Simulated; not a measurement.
# PrO2 (Fm-3m): how robust is the cRPA U?, part 2 of 2

What does U in PrO2 (Fm-3m) depend on besides the window?

Constrained RPA on LDA, plane waves, PAW.

So far. Step 4 (Changed: 8×8×8 mesh): On the Pr f shell, screening brings the on-site interaction from 24.0 eV down to U = 3.26 eV. Step 5 (Changed: accuracy high): On the Pr f shell, screening brings the on-site interaction from 24.0 eV down to U = 3.27 eV.

The database entry behind the starting cell differs from later determinations by our own check (0.1 to 0.3 % short, probably kX units), so it need not match the best structure at ambient conditions.

## Step 6: Changed: smooth pair densities

The input, input.yaml:

```yaml
crystal:
  lattice:
    - [-2.6905, -2.6905, 0.0]
    - [-2.6905, 0.0, -2.6905]
    - [0.0, -2.6905, -2.6905]
  atoms:
    - { symbol: Pr, position: [0.0, 0.0, 0.0] }
    - { symbol: O, position: [0.25, 0.25, 0.25] }
    - { symbol: O, position: [0.75, 0.75, 0.75] }
kpoints:
  mp_grid: { grid: [12, 12, 12] }
hamiltonian:
  xc: lda
scf:
  occupations: { method: gaussian, width: 0.08 }
  n_extra_bands: 21
  max_iter: 150
  lower_state_search: "off"
output:
  crpa:
    kmesh: [6, 6, 6]
    target_bands: [v1, c6]
    projections: [{ species: Pr, l: f, shell: 4 }]
    pair_densities: pseudo
```

Launch:

```console
$ dft run input.yaml --threads 8 --pin off --max-ram 14745MiB --backend cpu --events-out ev --progress --plain --runs-dir out
```

Numbers of over 12 decimals in the logs are rounded to 6 here.

The log of the run:

```text
[...]
Crystal: 3 atoms, lattice volume = 38.952 Å³
Basis set: ecut = 420 eV, 749 PW (Γ)
Bands: 34, of which v1, the nominal top of the filled ones, is band 13 counted from 1 (12 counted from 0)
Symmetry: 48 space group operations
[...]
k-points: 72 of 1728
[...]
screened, to within: U = 4.1e-3 eV, U' = 4.1e-3 eV, J = 1.9e-4 eV
      screened f-shell averages, to within: U_bar = 3.8e-3 eV, J_bar = 2.4e-4 eV
      screened, sum over states alone: U = 3.8809 eV, U' = 2.5886 eV, J = 0.5986 eV
      screened f-shell averages, sum over states alone: U_bar = F0 = 2.7732 eV, J_bar = 0.7833 eV
      bare: V = 24.0388 eV, V' = 22.6302 eV, J = 0.6471 eV
      bare f-shell averages: V_bar = F0 = 22.8314 eV, J_bar = 0.8484 eV
[...]
[key lines of the parts left out:]
SCF converged after 8 iterations
Free energy (F): -7867.410238 eV
Fermi energy:    12.549541 eV
```

The job ended after 4.5 min (8 threads of Arm Neoverse V1, shared host; peak memory 0.64 GiB).

This step gave:

| Property | Result |
| --- | --- |
| U | 3.367 eV |
| U prime (inter-orbital) | 2.254 eV |
| J | 0.5187 eV |
| bare V | 24.04 eV |
| bare J | 0.6471 eV |
| stated bound on U | 0.004039 eV |
| U over bare V | 0.1401 |
| electrons in the window | 1.000 |
| head of the constrained inverse dielectric matrix | 0.1243 |
| least eigenvalue of the projection's overlap | 0.6519 |
| target functions | 7 |
| bands in the sums | 38 |
| width of the target bands | 1.219 eV |
| weight of the projected orbitals in the window | 0.8840 |

On the Pr f shell, screening brings the on-site interaction from 24.0 eV down to U = 3.37 eV.

## Step 7: Changed: a wide Fermi-Dirac smearing

Edit input.yaml of step 6 so:

```diff
@@ -14,3 +14,3 @@
 scf:
-  occupations: { method: gaussian, width: 0.08 }
+  occupations: { method: fermi_dirac, width: 0.5 }
   n_extra_bands: 21
@@ -23,2 +23 @@
     projections: [{ species: Pr, l: f, shell: 4 }]
-    pair_densities: pseudo
```

The log of the run:

```text
Pr: projections on atomic orbitals take those of the free atom [Kr 4d10] 4f3 5s2 5p6 5d0 6s2, of charge +0.00 (hamiltonian.pseudopotentials.projection_atoms); the dataset's partial waves leave at most 1.4e-3 of an orbital's norm unspanned inside its sphere
scf.n_extra_bands = 21 over 13 filled bands (N_el = 25.0): the run solves 34 bands
Engine: dft, aarch64-unknown-linux-gnu
Pseudopotentials: kind: paw
[...]
k-point 2: bands = [... 9 lower, 10.0037, 10.1535, 10.1535, 13.0272, 13.0272, 13.0530, 13.3296, 13.5045, ... 17 higher]
  k-point 71: bands = [... 9 lower, 9.7549, 10.1519, 10.2085, 12.8518, 12.9545, 12.9545, 13.1702, 13.1702, ... 17 higher]
Error: cRPA refused: cRPA: band v4 at k-index 0 must be full below output.crpa.target_bands = [v1, c6] or empty above, but its occupation deviates by 3.26e-2 of a full band (tolerance 1e-3). Include the band in the window or, for the tail of a fermi_dirac temperature, lower scf.occupations.width or leave the width out
[key lines of the parts left out:]
SCF converged after 8 iterations
Free energy (F): -7869.025486 eV
Fermi energy:    11.952680 eV
```

The job ended after 1.7 s (8 threads; peak memory 0.47 GiB).

The self-consistent loop converged; the step after it was not made. The program's words: cRPA refused: cRPA: band v4 at k-index 0 must be full below output.crpa.target_bands = [v1, c6] or empty above, but its occupation deviates by 3.26e-2 of a full band (tolerance 1e-3). Include the band in the window or, for the tail of a fermi_dirac temperature, lower scf.occupations.width or leave the width out

The fault put into this input: a wide Fermi-Dirac smearing.

## Step 8: Changed: potentials

Edit input.yaml of step 7 so:

```diff
@@ -13,4 +13,5 @@
   xc: lda
+  pseudopotentials: { kind: paw, source: dft }
 scf:
-  occupations: { method: fermi_dirac, width: 0.5 }
+  occupations: { method: gaussian, width: 0.08 }
   n_extra_bands: 21
```

The log of the run:

```text
[...]
Crystal: 3 atoms, lattice volume = 38.952 Å³
Basis set: ecut = 930 eV, 2565 PW (Γ)
Bands: 34, of which v1, the nominal top of the filled ones, is band 13 counted from 1 (12 counted from 0)
Symmetry: 48 space group operations
[...]
k-points: 72 of 1728
[...]
χ-basis size per q: N_G = 136..150
[...]
screened: U = 3.2058 eV, U' = 2.1994 eV, J = 0.4719 eV
      screened f-shell averages: U_bar = F0 = 2.3432 eV, J_bar = 0.6156 eV
      screened, to within: U = 2.7e-3 eV, U' = 2.7e-3 eV, J = 7.0e-4 eV
      screened f-shell averages, to within: U_bar = 1.4e-3 eV, J_bar = 9.1e-4 eV
      bare: V = 23.9692 eV, V' = 22.5631 eV, J = 0.6460 eV
      bare f-shell averages: V_bar = F0 = 22.7640 eV, J_bar = 0.8468 eV
[...]
[key lines of the parts left out:]
SCF converged after 8 iterations
Free energy (F): -7873.029518 eV
Fermi energy:    12.129071 eV
```

Elapsed: 17 min, on 8 threads; peak memory 1.5 GiB.

This step gave:

| Item | Value |
| --- | --- |
| U | 3.206 eV |
| U prime (inter-orbital) | 2.199 eV |
| J | 0.4719 eV |
| bare V | 23.97 eV |
| bare J | 0.6460 eV |
| stated bound on U | 0.002612 eV |
| U over bare V | 0.1337 |
| electrons in the window | 1.000 |
| head of the constrained inverse dielectric matrix | 0.1222 |
| least eigenvalue of the projection's overlap | 0.6796 |
| target functions | 7 |
| bands in the sums | 38 |
| width of the target bands | 1.225 eV |
| weight of the projected orbitals in the window | 0.8934 |

On the Pr f shell, screening brings the on-site interaction from 24.0 eV down to U = 3.21 eV.

## Step 9: Side by side

Times are wall times on 8 threads of Arm Neoverse V1, shared host, good to a factor of about two.

| run | bare V (eV) | U (eV) | J (eV) | bound on U (eV) | width (eV) | time |
| --- | --- | --- | --- | --- | --- | --- |
| target window | 24.04 | 3.266 | 0.476 | 0.0080 | 1.22 | 4.1 min |
| 4×4×4 mesh | 24.06 | 3.270 | 0.476 | 0.0082 | 1.22 | 40 s |
| 8×8×8 mesh | 24.03 | 3.262 | 0.476 | 0.0076 | 1.22 | 20 min |
| accuracy high | 24.04 | 3.266 | 0.476 | 0.0005 | 1.22 | 5.8 min |
| smooth pair densities | 24.04 | 3.367 | 0.519 | 0.0040 | 1.22 | 4.5 min |
| potentials | 23.97 | 3.206 | 0.472 | 0.0026 | 1.23 | 17 min |

## Step 10: What came out

| Property | Result |
| --- | --- |
| target window | U 3.27 eV, J 0.48 eV |
| 4×4×4 mesh | U 3.27 eV, J 0.48 eV |
| 8×8×8 mesh | U 3.26 eV, J 0.48 eV |
| accuracy high | U 3.27 eV, J 0.48 eV |
| smooth pair densities | U 3.37 eV, J 0.52 eV |
| potentials | U 3.21 eV, J 0.47 eV |

In words: 4×4×4 mesh moves U by +0.004 eV (within the solver's bounds, for the mean over orbitals) at 0.16 times the time. 8×8×8 mesh moves U by −0.004 eV (within the solver's bounds, for the mean over orbitals) at 4.8 times the time. Accuracy high moves U by −0.0001 eV (within the solver's bounds, for the mean over orbitals). Smooth pair densities moves U by +0.10 eV. Potentials moves U by −0.06 eV at 4.1 times the time. The printed bound covers the solver alone, not the mesh. The parent state is non-magnetic and the interaction static (zero frequency); U depends on the window and the orbitals, so it belongs to this model alone.

[Paths, hosts, dates, memory and timing lines, banners, echoed tables and standing remarks are left out of the program output.]

[Logs are printed without paths, hosts, clocks, repeated set-up lines and the standing remarks that a program may print on its own settings, such as how far it seeks lower states.]

[Runs of the session that timed out or met a known fault of the program may be left out.]

[Hosts, paths, dates, database ids (printed as entryN), source tags and the programs' standing remarks are cut or masked in the printed files.]
